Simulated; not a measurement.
# Localised basis functions on Pnnm (COD entry) AlH3, size series (192 atoms), part 3 of 3

Aim: test how closely localised support functions follow the reference on Pnnm (COD entry) AlH3, size series (192 atoms), and at what cost. A setting counts as converged where the r.m.s. difference of forces stays under 1 % of the r.m.s. force.

Kohn-Sham DFT, PBE, PAW (set soft_2), plane waves.

The cell: 48 Al and 144 H. The Brillouin zone is sampled at Γ only, in a cell whose shortest periodic width is 11 Å.

So far. Step 12 (Support functions medium, spacing 0.19 Å): Forces differ from the reference by 0.33 meV/Å r.m.s., 0.090 % of their size, well within a tolerance of 1 %; the energy by -0.27 meV/atom. It took 4.1 times the reference's time (shared host, so rough). The two runs also began from different starting densities, which bears on cycles and time.

### Step 16. The first run in detail

The first run, on the default basis, asked for the full analyses, so its electronic structure is set out here.

Length of the force by element:

```csv
element,coordination,atoms,mean length of the force (eV/Å),spread,least,most
Al,all,48,0.406,0.287,0,0.609
H,all,144,0.635,0.229,0,0.764
```

Löwdin charges by element (they lack the spilled electrons, 0.018 e an atom on average):

```
element  coordination  atoms  mean charge (e)  spread   least    most
     Al           all     48            0.705  0.0025   0.702   0.707
      H           all    144           -0.211  0.0313  -0.268  -0.187
```

Density of states as counts of states in windows of 1 eV (from the Fermi level), total and the larger projections:

| from (eV) | to (eV) | total | H s | Al p | Al s |
| --- | --- | --- | --- | --- | --- |
| -10 | -9 | 0.3 | 0.2 | 0.0 | 0.1 |
| -9 | -8 | 12.6 | 6.4 | 1.6 | 4.3 |
| -8 | -7 | 19.7 | 9.1 | 4.0 | 6.2 |
| -7 | -6 | 27.0 | 13.0 | 6.9 | 6.7 |
| -6 | -5 | 12.4 | 6.7 | 2.2 | 3.4 |
| -5 | -4 | 35.9 | 18.9 | 12.0 | 4.6 |
| -4 | -3 | 50.8 | 26.4 | 21.5 | 2.4 |
| -3 | -2 | 42.3 | 26.6 | 14.4 | 0.9 |
| -2 | -1 | 51.8 | 37.3 | 12.2 | 1.6 |
| -1 | 0 | 32.4 | 27.1 | 4.0 | 0.8 |
| 0 | 1 | 2.8 | 2.6 | 0.1 | 0.0 |
| 1 | 2 | 0.0 | 0.0 | 0.0 | 0.0 |
| 2 | 3 | 0.9 | 0.1 | 0.1 | 0.6 |
| 3 | 4 | 24.8 | 3.1 | 6.4 | 13.9 |
| 4 | 5 | 43.0 | 5.6 | 16.0 | 11.5 |

With fixed occupations the program's Fermi level is the highest filled level; weight inside the gap is the broadening of levels at its edges.

The levels nearest the highest filled one (over half full), pooled over k-points and spins:

```
level less the highest filled one (eV)  occupation
                                -0.137           2
                                -0.137           2
                                 -0.11           2
                                 -0.11           2
                                     0           2
                                     0           2
                                  3.09           0
                                  3.09           0
                                  3.24           0
                                  3.40           0
                                  3.40           0
                                  3.44           0
```

Electrostatic potential energy in the ab plane at fractional z = 0.000, with atoms of Al and H within 0.2 Å of it. With pseudopotentials it is smooth inside the atoms' cores, unlike the true potential.

Ten even steps from '_' (-28 eV) to '@' (6 eV), each cell a mean:
```
**==++**++==**++**%%##****++****==++**++==**++**%%##****++**
##====++====##@@@@@@@@@@##__..##====++====##@@@@@@@@@@##__..
%%%%******==++%%@@@@@@@@@@%%%%%%%%******==++%%@@@@@@@@@@%%%%
@@@@@@@@%%..--##%%@@@@@@@@@@@@@@@@@@@@%%..--##%%@@@@@@@@@@@@
@@@@@@@@%%##++==++**%%@@@@@@@@@@@@@@@@%%##++==++**%%@@@@@@@@
@@@@@@@@%%====**++--**%%@@@@@@@@@@@@@@%%====**++--**%%@@@@@@
@@@@@@@@%%++==++====##%%@@@@@@@@@@@@@@%%++==++====##%%@@@@@@
@@@@@@@@@@%%##******%%@@@@@@@@@@@@@@@@@@%%##******%%@@@@@@@@
@@@@@@@@@@@@@@@@**__--%%%%@@@@@@@@@@@@@@@@@@@@**__--%%%%@@@@
%%++##@@@@@@@@@@%%**++====++##%%++##@@@@@@@@@@%%**++====++##
++__--%%@@@@@@@@%%**--****==++++__--%%@@@@@@@@%%**--****==++
##**++==++##**::--**====++==++##**++==++##**::--**====++==++
**==++**++==**++**%%##****++****==++**++==**++**%%##****++**
##====++====##@@@@@@@@@@##__..##====++====##@@@@@@@@@@##__..
%%%%******==++%%@@@@@@@@@@%%%%%%%%******==++%%@@@@@@@@@@%%%%
@@@@@@@@%%..--##%%@@@@@@@@@@@@@@@@@@@@%%..--##%%@@@@@@@@@@@@
@@@@@@@@%%##++==++**%%@@@@@@@@@@@@@@@@%%##++==++**%%@@@@@@@@
@@@@@@@@%%====**++--**%%@@@@@@@@@@@@@@%%====**++--**%%@@@@@@
@@@@@@@@%%++==++====##%%@@@@@@@@@@@@@@%%++==++====##%%@@@@@@
@@@@@@@@@@%%##******%%@@@@@@@@@@@@@@@@@@%%##******%%@@@@@@@@
@@@@@@@@@@@@@@@@**__--%%%%@@@@@@@@@@@@@@@@@@@@**__--%%%%@@@@
%%++##@@@@@@@@@@%%**++====++##%%++##@@@@@@@@@@%%**++====++##
++__--%%@@@@@@@@%%**--****==++++__--%%@@@@@@@@%%**--****==++
##**++==++##**::--**====++==++##**++==++##**::--**====++==++
```
Columns run along a (10.8 Å; values clipped at the 3rd and 97th percentile), rows up along b (14.7 Å). Atoms in or near the plane, at fractional coordinates: Al at (0.25, 0.25), Al at (0.39, 0.04), Al at (0.11, 0.46), H at (0.25, 0.00), H at (0.05, 0.07), H at (0.45, 0.43), H at (0.31, 0.14), H at (0.19, 0.36), Al at (0.25, 0.75), Al at (0.39, 0.54), Al at (0.11, 0.96), H at (0.25, 0.50), H at (0.05, 0.57), H at (0.45, 0.93) and more.

Valence density in the ab plane at fractional z = 0.000, with atoms of Al and H within 0.2 Å of it. It is the smooth field of the valence electrons, not physical close to the nuclei.

Ten even steps from '_' (0.0 e/Å³) to '@' (1.5 e/Å³), each cell a mean:
```
::..______..--++==......::====::..______..--++==......::====
--..____........________--%%%%--..____........________--%%%%
..____..--++==..__________......____..--++==..__________....
______..--%%**::____________________..--%%**::______________
________..::::..______________________..::::..______________
__________..________..__________________..________..________
________....______..__________________....______..__________
______________..::--::..____________________..::--::..______
______________..==@@**::____________________..==@@**::______
::--::__________..----....__..::--::__________..----....__..
++@@**::______........______::++@@**::______........______::
::--::......==%%**--..____..::::--::......==%%**--..____..::
::..______..--++==......::====::..______..--++==......::====
--..____........________--%%%%--..____........________--%%%%
..____..--++==..__________......____..--++==..__________....
______..--%%**::____________________..--%%**::______________
________..::::..______________________..::::..______________
__________..________..__________________..________..________
________....______..__________________....______..__________
______________..::--::..____________________..::--::..______
______________..==@@**::____________________..==@@**::______
::--::__________..----....__..::--::__________..----....__..
++@@**::______........______::++@@**::______........______::
::--::......==%%**--..____..::::--::......==%%**--..____..::
```
Columns run along a (10.8 Å), rows up along b (14.7 Å). Atoms in or near the plane, at fractional coordinates: Al at (0.25, 0.25), Al at (0.39, 0.04), Al at (0.11, 0.46), H at (0.25, 0.00), H at (0.05, 0.07), H at (0.45, 0.43), H at (0.31, 0.14), H at (0.19, 0.36), Al at (0.25, 0.75), Al at (0.39, 0.54), Al at (0.11, 0.96), H at (0.25, 0.50), H at (0.05, 0.57), H at (0.45, 0.93) and more.

Mean Löwdin charges: Al +0.70, H -0.21 e (they miss 1.2 % of the electrons, so they add up to more than the cell's charge). The largest share in the top eV of filled states is H s (86 % of the projected weight), and in the lowest eV of empty states Al s (59 % of the projected weight).

### Step 17. Distances and neighbours

Bonds and neighbours are counted at the geometry of the runs.

Density 1.31 g/cm³, 9.523 Å³ an atom.

Pair distribution functions g(r), in bins of 0.2 Å:

```csv
r (Å),total,H-H,H-Al,Al-Al
1.60,1.35,0.00,3.60,0.00
1.80,2.43,0.00,6.50,0.00
2.00,0.00,0.00,0.00,0.00
2.20,0.67,1.19,0.00,0.00
2.40,1.94,3.46,0.00,0.00
2.60,1.25,2.06,0.00,1.47
2.80,0.33,0.58,0.00,0.00
3.00,0.83,0.99,0.71,0.00
3.20,0.49,0.00,0.65,4.01
3.40,0.60,0.40,0.56,2.64
3.60,1.12,0.81,1.77,0.00
3.80,2.03,1.72,2.82,0.00
4.00,1.43,1.41,1.71,0.00
4.20,0.46,0.31,0.76,0.00
4.40,0.80,1.19,0.35,0.00
4.60,1.41,1.78,0.31,4.71
4.80,0.89,0.53,1.58,0.00
5.00,0.46,0.54,0.27,0.83
5.20,1.19,1.44,0.75,1.51
5.40,1.26,1.50,0.71,2.45
5.60,0.66,0.46,1.08,0.00
5.80,1.15,1.07,1.20,1.51
6.00,1.29,0.62,2.52,0.00
6.20,1.08,1.56,0.53,0.00
6.40,0.83,0.82,0.74,1.51
6.60,0.87,1.06,0.62,0.69
6.80,1.00,0.68,1.30,1.98
7.00,1.17,1.21,1.30,0.00
```

Bonds by pair of elements; cutoffs follow the first minimum of g(r), held within bounds set by covalent radii, and pairs that aren't listed don't count as bonded:

```
pair A-B  cutoff (Å)  bonds  mean length (Å)  spread (Å)  shortest (Å)  B about A  A about B
    H-Al        2.17    288             1.74       0.053          1.67          2          6
```

How many atoms have how many bonded neighbours:

| element | mean | 2 | 6 |
| --- | --- | --- | --- |
| Al | 6 | 0 | 48 |
| H | 2 | 144 | 0 |

First main peaks of g(r), for some of the pairs, lie near 2.47 Å (H-H) and 1.73 Å (H-Al). Counting bonds as in the table, all Al atoms have 6 and all H atoms have 2 bonded neighbours.

A closer look about H21, which bears the longest force: 10 atoms, nearest first, numbered in the order of the input, with positions taken from that point.

```csv
atom,x,y,z,distance (Å),bonds,Löwdin charge (e),Fx,Fy,Fz (eV/Å)
H21,0.00,0.00,0.00,0.00,2,-0.25,0.09,0.76,0.00
Al3,0.87,-1.42,0.00,1.66,6,0.71,-0.61,-0.06,0.00
Al2,-0.67,1.64,0.00,1.77,6,0.70,0.00,0.00,0.00
H8,-0.67,-2.04,0.00,2.15,2,-0.27,0.00,0.00,0.00
H9,0.74,-1.47,1.78,2.43,2,-0.19,0.59,-0.16,-0.26
H38,0.74,-1.47,-1.78,2.43,2,-0.19,0.59,-0.16,0.26
H12,-1.95,1.07,1.10,2.48,2,-0.19,0.59,0.16,0.26
H39,-1.95,1.07,-1.10,2.48,2,-0.19,0.59,0.16,-0.26
H11,0.61,2.21,1.10,2.54,2,-0.19,-0.59,-0.16,0.26
H40,0.61,2.21,-1.10,2.54,2,-0.19,-0.59,-0.16,-0.26
```

The column of bonds counts only the pairs H-Al within 2.17 Å; other neighbours, such as metal atoms beside each other in a compound, aren't counted, and periodic images can show an atom twice.

### Step 18. Outcome

| Quantity | Value |
| --- | --- |
| free energy per atom | -146.2380 eV/atom |
| density | 1.308 g/cm³ |
| pressure | 0.2511 GPa |
| r.m.s. force component | 0.3668 eV/Å |
| gap (highest filled to lowest empty level) | 3.085 eV |
| wall time of the 11 DFT runs | 8.6 min |

**Reading.** Against plane waves at 750 eV, the forces differ by 0.30 meV/Å (0.081 %) with support functions medium, and by 0.074 meV/Å in the closest run (support functions high). At 192 atoms the fastest of the runs at a preset level, support functions low, takes 2.4 times the time of plane waves, in 8 SCF cycles against 7. Differences between support functions and plane waves include what basis error the plane-wave run still has. As the typed spacing goes from 0.19 to 0.427 Å, the force difference goes from 0.33 to 38 meV/Å (not steadily; the least is 0.31 at 0.214 Å), while the time lies between 28 s and 69 s.

Between filled and empty levels lie 3.09 eV at Γ alone; the mesh holds the band edges only if they fold onto it, so the gap at this level can be narrower or closed, while semilocal functionals tend to narrow gaps against experiment. Counting bonds as in the table, all Al atoms have 6 and all H atoms have 2 bonded neighbours.

What to keep in mind: The geometry starts from published positions and isn't relaxed at this level: its force components are 0.37 eV/Å r.m.s. The stress is far from hydrostatic: its diagonal is -1.3, 4.1, -2.0 GPa, compression counted positive.

Measured cost of this study's runs, whether or not they are used above (AlH3, 192 atoms, k-mesh 1×1×1), all on 4 threads of Arm Neoverse V2, shared host:

| run | level | cutoff | runs | wall time |
| --- | --- | --- | --- | --- |
| SCF and DOS | PBE | 420 eV | 1 | 18 s |
| SCF | PBE | 750 eV | 1 | 17 s |
| SCF | PBE, medium-accuracy support functions | 420 eV | 4 | 32 to 69 s each |
| SCF | PBE, low-accuracy support functions | 420 eV | 1 | 41 s |
| SCF | PBE, high-accuracy support functions | 420 eV | 1 | 2.6 min |
| SCF (altered settings) | PBE, medium-accuracy support functions | 420 eV | 3 | 28 to 33 s each |

[Logs are printed without paths, hosts, clocks, repeated set-up lines and the standing remarks that a program may print on its own settings, such as how far it seeks lower states.]

[Hosts, paths, dates, database ids (printed as entryN), source tags and the programs' standing remarks are cut or masked in the printed files.]
